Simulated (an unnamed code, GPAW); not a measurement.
# Te2Pt: what the settings do to the optical spectrum

Aim: to see which settings the spectrum of Te2Pt depends on. The cell is first relaxed with the unnamed code.

Calculated with GPAW 26.7.0; DFT, RPBE, plane-wave PAW (GPAW data sets), scalar-relativistic, RPA, optical limit.

**1. Starting point**

The cell holds 3 atoms: 1 Pt and 2 Te. Its edges and angles: a = 4.010 Å, b = 4.010 Å, c = 29.001 Å, α = 90.0°, β = 90.0°, γ = 120.0°. It derives from Te2Pt. One layer cut from layered Te2Pt. Vacuum lies along c. The height across the vacuum is the one that the program set for its solve, not the one typed.

**2. Relaxation**

The structure was built or cut out here, so it is relaxed before any spectrum is computed.

This step: DFT, RPBE, plane-wave PAW, default files, scalar-relativistic, relaxation (unnamed code).

Input file input.yaml:

```yaml
crystal:
  lattice:
    - [4.0100000005, 0.0, 0.0]
    - [-2.0050000002, 3.4727618696, 0.0]
    - [0.0, 0.0, 18.6005]
  atoms:
    - { symbol: Pt, position: [0.3333333333, 0.6666666667, 0.5] }
    - { symbol: Te, position: [0.0, 0.0, 0.56990403] }
    - { symbol: Te, position: [0.6666666667, 0.3333333333, 0.43009597] }
  periodic: [true, true, false]
kpoints:
  mp_grid: { grid: [7, 7, 1] }
scf:
  occupations: { method: fermi_dirac, width: 0.05 }
hamiltonian:
  xc: rpbe
output:
  forces: true
  stress: true
relax:
  f_tol: 0.02
  max_steps: 50
  cell: {}
```

Started as:

```bash
> dft run input.yaml --threads 1 --pin off --max-ram 4096MiB --backend cpu --events-out ev --progress --plain --runs-dir out
```

Numbers of over 12 decimals in the logs are rounded to 6 here.

The program printed:

```text
[...]
F+E_penalty+E_count = -26515.66244195 eV   max|allowed force component| = 1.188e-2 eV/Å   (the final SCF, on the basis selected at the relaxed cell)
  cell:  # Å, volume = 413.4426 Å³
    - [4.057288, -2.9208064055475445e-11, 0]
    - [-2.028644, 3.513714, 0]
    - [0, 0, 29.00099964006]
  atoms:
    - { symbol: Pt, position: [0.333333, 0.666667, 0.320687] }
    - { symbol: Te, position: [1.90212235930881e-18, 1.774704321785349e-18, 0.368599] }
    - { symbol: Te, position: [0.666667, 0.333333, 0.272775] }
[key lines of the parts left out:]
SCF converged after 8 iterations
Free energy (F): -26515.662442 eV
Fermi energy:    -4.303571 eV
P = ½ c Tr σ = 0.0291 N/m
```

Wall time 30 s (1 thread of Arm Neoverse V1, shared host); peak memory 0.56 GiB.

With the open boundary the program solves in a cell lengthened to 29.0 Å along the normal; volumes below are of that cell.

The steps of the relaxation:

| step | energy less that of the first step (eV) | largest force component (eV/Å) | volume (Å³) |
| --- | --- | --- | --- |
| 1 | 0.0000 | 1.3004 | 403.86 |
| 2 | -0.0652 | 0.8717 | 410.11 |
| 3 | -0.1518 | 0.1167 | 413.04 |
| 4 | -0.1531 | 0.0121 | 413.44 |
| 5* | -0.1536 | 0.0119 | 413.44 |

Relaxation steps marked * repeat the geometry before them on a plane-wave basis chosen anew for their cell, so energy and pressure can jump there.

The run keeps the 12 symmetry operations that it works with, so distortions that break them were not tested.

| cell as run | before | after | change |
| --- | --- | --- | --- |
| a (Å) | 4.010 | 4.057 | +1.2 % |
| b (Å) | 4.010 | 4.057 | +1.2 % |

The atoms that moved most (Å, along periodic axes as changes of fractional coordinates times the final cell, across vacuum about the mean position):

| atom | dx | dy | dz | length |
| --- | --- | --- | --- | --- |
| Te2 | 0.000 | 0.000 | 0.089 | 0.089 |
| Te3 | 0.000 | 0.000 | -0.089 | 0.089 |

Final coordinates:

```xyz
3
Lattice="4.0573 0.0000 0.0000 -2.0286 3.5137 0.0000 0.0000 0.0000 29.0010" Properties=species:S:1:pos:R:3
Pt    0.0000    2.3425    9.3003
Te    0.0000    0.0000   10.6897
Te    2.0286    1.1712    7.9108
```

The relaxation ends with a largest force component of 0.012 eV/Å.

**3. Ground state**

The self-consistent density comes first; it also tells whether there is a gap, which decides the occupations and the need for a Drude term.

This step: DFT, RPBE, plane-wave PAW (GPAW data sets), scalar-relativistic, ground state (GPAW 26.7.0).

The cell differs from the one that the last finished run ended in (c 29.001 → 18.601 Å).

Input file gs.py:

```python
from ase import Atoms
from ase.dft.bandgap import bandgap
from gpaw import GPAW, PW, FermiDirac

atoms = Atoms(['Pt', 'Te', 'Te'],
              cell=[[4.057287572582, 0.000000000000, 0.000000000000],
                    [-2.028643786291, 3.513714108315, 0.000000000000],
                    [0.000000000000, 0.000000000000, 18.600500000000]],
              scaled_positions=[[0.333333333333, 0.666666666667, 0.500000000000],
                                [0.000000000000, 0.000000000000, 0.574702136300],
                                [0.666666666667, 0.333333333333, 0.425297863700]],
              pbc=[True, True, False])
atoms.calc = GPAW(mode=PW(400), xc='RPBE', kpts={'size': (6, 6, 1), 'gamma': True},
                  occupations=FermiDirac(0.05), maxiter=150, txt='gs.txt')
print('energy (eV)', atoms.get_potential_energy())
print('Fermi level (eV)', atoms.calc.get_fermi_level())
print('valence electrons', atoms.calc.get_number_of_electrons())
print('gap (eV)', bandgap(atoms.calc, output=None)[0])
print('direct gap (eV)', bandgap(atoms.calc, direct=True, output=None)[0])
atoms.calc.write('gs.gpw')
```

Started as:

```bash
> OMP_NUM_THREADS=1 python gs.py
```

The program printed:

```text
__  _  _
 | _ |_)|_||  |
 |__||  | ||/\| - 26.7.0

Versions:
  Python: 3.12.14
  ASE:    3.29.0
  Numpy:  2.5.5
  Scipy:  1.18.1
  Libxc:  7.0.0

Input parameters:
  mode=PW(ecut=400.0),
  kpts=MonkhorstPack(size=(6, 6, 1), gamma=True),
  maxiter=150,
  occupations=Occupations(name='fermi-dirac', width=0.05, fixmagmom=False),
  xc=XC(name='RPBE')

Diagonalizing LCAO Hamiltonian
Converting LCAO to pw mode

       TePt

[...]
|         18 |         3.485 |     0.000 |
|         19 |         3.676 |     0.000 |

Gap: 1.001 eV
Transition (v -> c):
  (s=0, k=0, n=13, [0.00, 0.00, 0.00]) -> (s=0, k=1, n=14, [0.17, 0.00, 0.00])
Direct/indirect transitions are different
Direct gap: 1.191 eV
Transition at: (s=0, k=1, n=13, [0.17, 0.00, 0.00])
vacuum-level: 3.586  # V

--- standard output ---
energy (eV) -12.673689
Fermi level (eV) -0.707168
valence electrons 28.0
gap (eV) 1.001225
direct gap (eV) 1.191467
[key lines of the parts left out:]
Converged in 15 steps
Free energy:     -12.673695
dipole moment: (-7.734228, -15.466964, -0.000520)  # |e|*Ang
```

Numbers from this step:

```
energy                 : -12.67 eV
Fermi energy           : -0.7072 eV
gap on the k-mesh      : 1.001 eV
direct gap on the mesh : 1.191 eV
electrons              : 28
```

There is a gap, 1.00 eV on this mesh (points off the mesh can give less), so no carriers' term is needed.

**4. Bands for the response**

The response needs many more empty bands than the density does.

This step: DFT, RPBE, plane-wave PAW (GPAW data sets), scalar-relativistic, bands at fixed density (GPAW 26.7.0).

Input file nscf.py:

```python
from ase.dft.bandgap import bandgap
from gpaw import GPAW, FermiDirac

calc = GPAW('gs.gpw').fixed_density(kpts={'size': (18, 18, 1), 'gamma': True}, nbands=62, convergence={'bands': 56},
                                    occupations=FermiDirac(0.001), txt='nscf.txt')
print('gap (eV)', bandgap(calc, output=None)[0])
print('direct gap (eV)', bandgap(calc, direct=True, output=None)[0])
print('top band over the Fermi level (eV)', min(calc.get_eigenvalues(kpt=k)[55] for k in range(len(calc.get_ibz_k_points()))) - calc.get_fermi_level())
calc.write('full.gpw', mode='all')
```

Started as:

```bash
> OMP_NUM_THREADS=1 python nscf.py
```

The program printed:

```text
Diagonalizing LCAO Hamiltonian
Converting LCAO to pw mode
convergence criteria:
- Maximum integral of absolute [eigenst]ate change: 4e-08 eV^2 / valence electron
maximum number of iterations: 150

SCF iterations
|iter     |      energy | eigst |  dens |
|iter:   1||             | +3.47 |       |
|iter:   2||             | +2.09 |       |
|iter:   3||             | +1.11 |       |
[...]
|iter:  13||             | -6.75 |       |
|iter:  14||             | -7.17 |       |
|iter:  15||             | -7.55c|       |
SCF steps: 15
  __  _  _
 | _ |_)|_||  |
 |__||  | ||/\| - 26.7.0

Versions:
  Python: 3.12.14
  ASE:    3.29.0
  Numpy:  2.5.5
  Scipy:  1.18.1
  Libxc:  7.0.0

Input parameters:
  mode=PW(ecut=400.0),
  convergence={'bands': 56},
  gpts=array([20, 20, 90]),
  kpts=MonkhorstPack(size=(18, 18, 1), gamma=True),
  maxiter=150,
  nbands=62,
  occupations=Occupations(name='fermi-dirac', width=0.001, fixmagmom=False),
  parallel={},
  xc=XC(name='RPBE')

--- standard output ---
gap (eV) 0.774027
direct gap (eV) 1.002761
top band over the Fermi level (eV) 16.992124
```

Numbers from this step:

```
gap on the k-mesh      : 0.7740 eV
direct gap on the mesh : 1.003 eV
```

**5. Dielectric function, RPA**

Local fields let the induced charge screen the field inside the cell, which as a rule lowers ε, most along directions where the density is uneven.

This step: DFT, RPBE, plane-wave PAW (GPAW data sets), scalar-relativistic, RPA, optical limit (GPAW 26.7.0).

Input file df.py:

```python
from gpaw.response.df import DielectricFunction

df = DielectricFunction('full.gpw', frequencies={'type': 'nonlinear', 'domega0': 0.03, 'omega2': 8},
                        ecut=50,
                        eta=0.1,
                        nbands=56,
                        truncation='2D',
                        txt='df.txt')
for direction in ['x', 'z']:
    df.get_polarizability(xc='RPA', direction=direction, filename=f'df_{direction}.csv')
```

Started as:

```bash
> OMP_NUM_THREADS=1 python df.py
```

The program printed:

```text
Using integrator: PointIntegrator
NonLinearFrequencyDescriptor(from 0.000 to 72.254 eV, 509 points)
Nonperiodic BCs:  [False False  True]
Using integrator: PointIntegrator
NonLinearFrequencyDescriptor(from 0.000 to 72.254 eV, 509 points)
Nonperiodic BCs:  [False False  True]

Calculating chi0 body with:
    Ground state adapter containing:
    Number of spins: 1
    Number of kpoints: 324
    Number of irreducible kpoints: 37
    Number of completely occupied states: 14
    Number of partially occupied states: 14

    Linear response parametrization:
    q_c: [0.0, 0.0, 0.0]
[...]
Calculating chi0 optical extensions with:
    Ground state adapter containing:
    Number of spins: 1
    Number of kpoints: 324
    Number of irreducible kpoints: 37
    Number of completely occupied states: 14
    Number of partially occupied states: 14

    Linear response parametrization:
    Number of frequency points: 509
    Planewave cutoff: 50.0
    Number of bands: 56
    Number of planewaves: 219
    Broadening (eta): 0.1
Integrating chi0 head and wings.

Symmetries of q_c:
    Direct symmetries (Uq -> q): 6
    Indirect symmetries (TUq -> q): 6
In total 12 allowed symmetries.

37 groups of equivalent kpoints. 88.580247% reduction.

Integral kind: spectral function wings
```

Read-outs, printed or worked out from the files:

```
static polarisability along x : 10.34 Å
strongest absorbance peak     : 5.203 eV
peak absorbance               : 16.61 %
```

The absorbance of the free sheet, E ∥ x has structure finer than the step of the table below, so its rows give means over 0.5 eV, whole bins alone (the curve runs from 0 to 17.0 eV). Peaks (eV: height): 1.45: 11.7, 2.24: 10.5, 3.38: 10.9, 5.22: 16.6, 9.96: 8.63.

Values under the direct gap are tails of Lorentzian lines. Absorbance of the free sheet, E ∥ x against photon energy; means over each step:

| photon energy (eV) | absorbance of the free sheet, E ∥ x (%) |
| --- | --- |
| 0.5 | 0.234 |
| 1.0 | 4.68 |
| 1.5 | 10.3 |
| 2.0 | 9.24 |
| 2.5 | 9.69 |
| 3.0 | 8.47 |
| 3.5 | 8.48 |
| 4.0 | 5.48 |
| 4.5 | 8.57 |
| 5.0 | 13.9 |
| 5.5 | 15.2 |
| 6.0 | 12.2 |
| 6.5 | 7.16 |
| 7.0 | 5.67 |
| 7.5 | 4.36 |
| 8.0 | 4.61 |
| 8.5 | 5.92 |
| 9.0 | 6.39 |
| 9.5 | 7.01 |
| 10.0 | 8.15 |
| 10.5 | 7.01 |
| 11.0 | 6.95 |
| 11.5 | 5.77 |
| 12.0 | 5.15 |
| 12.5 | 4.76 |
| 13.0 | 5.04 |
| 13.5 | 5.32 |
| 14.0 | 4.59 |
| 14.5 | 4.45 |
| 15.0 | 4.01 |
| 15.5 | 3.91 |
| 16.0 | 3.52 |
| 16.5 | 3.12 |

**6. Scissors of 0.5 eV**

A scissors shift moves all empty bands up rigidly, as a cheap stand-in for the quasiparticle correction.

Edit df.py of step 5 so:

```diff
@@ -7,4 +7,5 @@
                         truncation='2D',
+                        eshift=0.5,
                         txt='df.txt')
-for direction in ['x', 'z']:
+for direction in ['x']:
     df.get_polarizability(xc='RPA', direction=direction, filename=f'df_{direction}.csv')
```

Started as:

```bash
> OMP_NUM_THREADS=1 python df.py
```

The program printed:

```text
Using integrator: PointIntegrator
NonLinearFrequencyDescriptor(from 0.000 to 72.254 eV, 509 points)
Nonperiodic BCs:  [False False  True]
Using integrator: PointIntegrator
NonLinearFrequencyDescriptor(from 0.000 to 72.254 eV, 509 points)
Nonperiodic BCs:  [False False  True]

Calculating chi0 body with:
    Ground state adapter containing:
    Number of spins: 1
    Number of kpoints: 324
    Number of irreducible kpoints: 37
    Number of completely occupied states: 14
    Number of partially occupied states: 14

    Linear response parametrization:
    q_c: [0.0, 0.0, 0.0]
[...]
Calculating chi0 optical extensions with:
    Ground state adapter containing:
    Number of spins: 1
    Number of kpoints: 324
    Number of irreducible kpoints: 37
    Number of completely occupied states: 14
    Number of partially occupied states: 14

    Linear response parametrization:
    Number of frequency points: 509
    Planewave cutoff: 50.0
    Number of bands: 56
    Number of planewaves: 219
    Broadening (eta): 0.1
Integrating chi0 head and wings.

Symmetries of q_c:
    Direct symmetries (Uq -> q): 6
    Indirect symmetries (TUq -> q): 6
In total 12 allowed symmetries.

37 groups of equivalent kpoints. 88.580247% reduction.

Integral kind: spectral function wings
```

This step gave:

| Item | Value |
| --- | --- |
| static polarisability along x | 8.255 Å |
| strongest absorbance peak | 5.701 eV |
| peak absorbance | 18.03 % |

The absorbance of the free sheet has structure finer than the step of the table below, so its rows give means over 0.5 eV, whole bins alone (the curve runs from 0 to 17.0 eV). Peaks (eV: height): base run 1.45: 11.7, 2.24: 10.5, 3.38: 10.9, 5.22: 16.6, 9.96: 8.63; scissors of 0.5 eV 1.95: 15.2, 2.74: 12.7, 3.89: 12.5, 5.71: 18.0, 10.45: 9.05.

The runs together. Table of absorbance of the free sheet by photon energy; means over each step:

| photon energy (eV) | base run (%) | scissors of 0.5 eV (%) |
| --- | --- | --- |
| 0.5 | 0.234 | 0.0673 |
| 1.0 | 4.68 | 0.495 |
| 1.5 | 10.3 | 6.73 |
| 2.0 | 9.24 | 13.5 |
| 2.5 | 9.69 | 11.4 |
| 3.0 | 8.47 | 11.6 |
| 3.5 | 8.48 | 9.89 |
| 4.0 | 5.48 | 9.73 |
| 4.5 | 8.57 | 6.20 |
| 5.0 | 13.9 | 9.49 |
| 5.5 | 15.2 | 15.1 |
| 6.0 | 12.2 | 16.5 |
| 6.5 | 7.16 | 13.1 |
| 7.0 | 5.67 | 7.72 |
| 7.5 | 4.36 | 6.08 |
| 8.0 | 4.61 | 4.67 |
| 8.5 | 5.92 | 4.91 |
| 9.0 | 6.39 | 6.28 |
| 9.5 | 7.01 | 6.75 |
| 10.0 | 8.15 | 7.38 |
| 10.5 | 7.01 | 8.55 |
| 11.0 | 6.95 | 7.35 |
| 11.5 | 5.77 | 7.27 |
| 12.0 | 5.15 | 6.04 |
| 12.5 | 4.76 | 5.38 |
| 13.0 | 5.04 | 4.96 |
| 13.5 | 5.32 | 5.25 |
| 14.0 | 4.59 | 5.54 |
| 14.5 | 4.45 | 4.79 |
| 15.0 | 4.01 | 4.63 |
| 15.5 | 3.91 | 4.16 |
| 16.0 | 3.52 | 4.06 |
| 16.5 | 3.12 | 3.66 |

The static polarisability goes from 10.3 to 8.26 Å and the strongest peak goes from 5.20 to 5.70 eV.

**7. Fewer bands**

Transitions reach only as high as the empty bands summed, and the bands left out also lower the static response.

Edit df.py of step 6 so:

```diff
@@ -5,5 +5,4 @@
                         eta=0.1,
-                        nbands=56,
+                        nbands=28,
                         truncation='2D',
-                        eshift=0.5,
                         txt='df.txt')
```

Started as:

```bash
> OMP_NUM_THREADS=1 python df.py
```

The program printed:

```text
Using integrator: PointIntegrator
NonLinearFrequencyDescriptor(from 0.000 to 63.145 eV, 494 points)
Nonperiodic BCs:  [False False  True]
Using integrator: PointIntegrator
NonLinearFrequencyDescriptor(from 0.000 to 63.145 eV, 494 points)
Nonperiodic BCs:  [False False  True]

Calculating chi0 body with:
    Ground state adapter containing:
    Number of spins: 1
    Number of kpoints: 324
    Number of irreducible kpoints: 37
    Number of completely occupied states: 14
    Number of partially occupied states: 14

    Linear response parametrization:
    q_c: [0.0, 0.0, 0.0]
[...]
Calculating chi0 optical extensions with:
    Ground state adapter containing:
    Number of spins: 1
    Number of kpoints: 324
    Number of irreducible kpoints: 37
    Number of completely occupied states: 14
    Number of partially occupied states: 14

    Linear response parametrization:
    Number of frequency points: 494
    Planewave cutoff: 50.0
    Number of bands: 28
    Number of planewaves: 219
    Broadening (eta): 0.1
Integrating chi0 head and wings.

Symmetries of q_c:
    Direct symmetries (Uq -> q): 6
    Indirect symmetries (TUq -> q): 6
In total 12 allowed symmetries.

37 groups of equivalent kpoints. 88.580247% reduction.

Integral kind: spectral function wings
```

Numbers from this step:

- static polarisability along x: 10.18 Å
- strongest absorbance peak: 5.206 eV
- peak absorbance: 16.52 %

The runs together. Table of absorbance of the free sheet by photon energy; read off at these points:

| photon energy (eV) | base run (%) | fewer bands (%) |
| --- | --- | --- |
| 0.00 | 0 | 0 |
| 0.50 | 0.175 | 0.173 |
| 1.00 | 4.60 | 4.55 |
| 1.50 | 11.2 | 11.1 |
| 1.80 | 11.0 | 10.8 |
| 2.00 | 7.65 | 7.56 |
| 2.24 | 10.5 | 10.3 |
| 2.50 | 9.14 | 9.10 |
| 3.00 | 8.20 | 8.23 |
| 3.38 | 10.8 | 10.9 |
| 3.50 | 8.80 | 9.03 |
| 4.00 | 5.34 | 5.40 |
| 4.50 | 8.79 | 8.82 |
| 5.00 | 14.5 | 14.4 |
| 5.22 | 16.6 | 16.5 |
| 5.50 | 15.7 | 15.8 |
| 6.00 | 12.2 | 12.4 |
| 6.50 | 6.49 | - |
| 7.00 | 5.37 | - |
| 7.50 | 4.23 | - |
| 8.00 | 4.50 | - |
| 8.50 | 5.86 | - |
| 9.00 | 6.21 | - |
| 9.50 | 6.86 | - |
| 10.00 | 8.52 | - |
| 10.50 | 6.68 | - |
| 11.00 | 7.26 | - |
| 11.50 | 5.82 | - |
| 12.00 | 5.13 | - |
| 12.50 | 4.67 | - |
| 13.00 | 4.98 | - |
| 13.50 | 5.28 | - |
| 14.00 | 4.42 | - |
| 14.50 | 4.50 | - |
| 15.00 | 3.99 | - |
| 15.50 | 3.87 | - |
| 16.00 | 3.44 | - |
| 16.50 | 3.14 | - |

The static polarisability goes from 10.3 to 10.2 Å.

(Part 1 of 2 ends here.)

[Machine, clock and banner lines and Python warnings are left out of the logs.]

[Logs are printed without paths, hosts, clocks, repeated set-up lines and the standing remarks that a program may print on its own settings, such as how far it seeks lower states.]

[Hosts, paths, dates, database ids (printed as entryN), source tags and the programs' standing remarks are cut or masked in the printed files.]
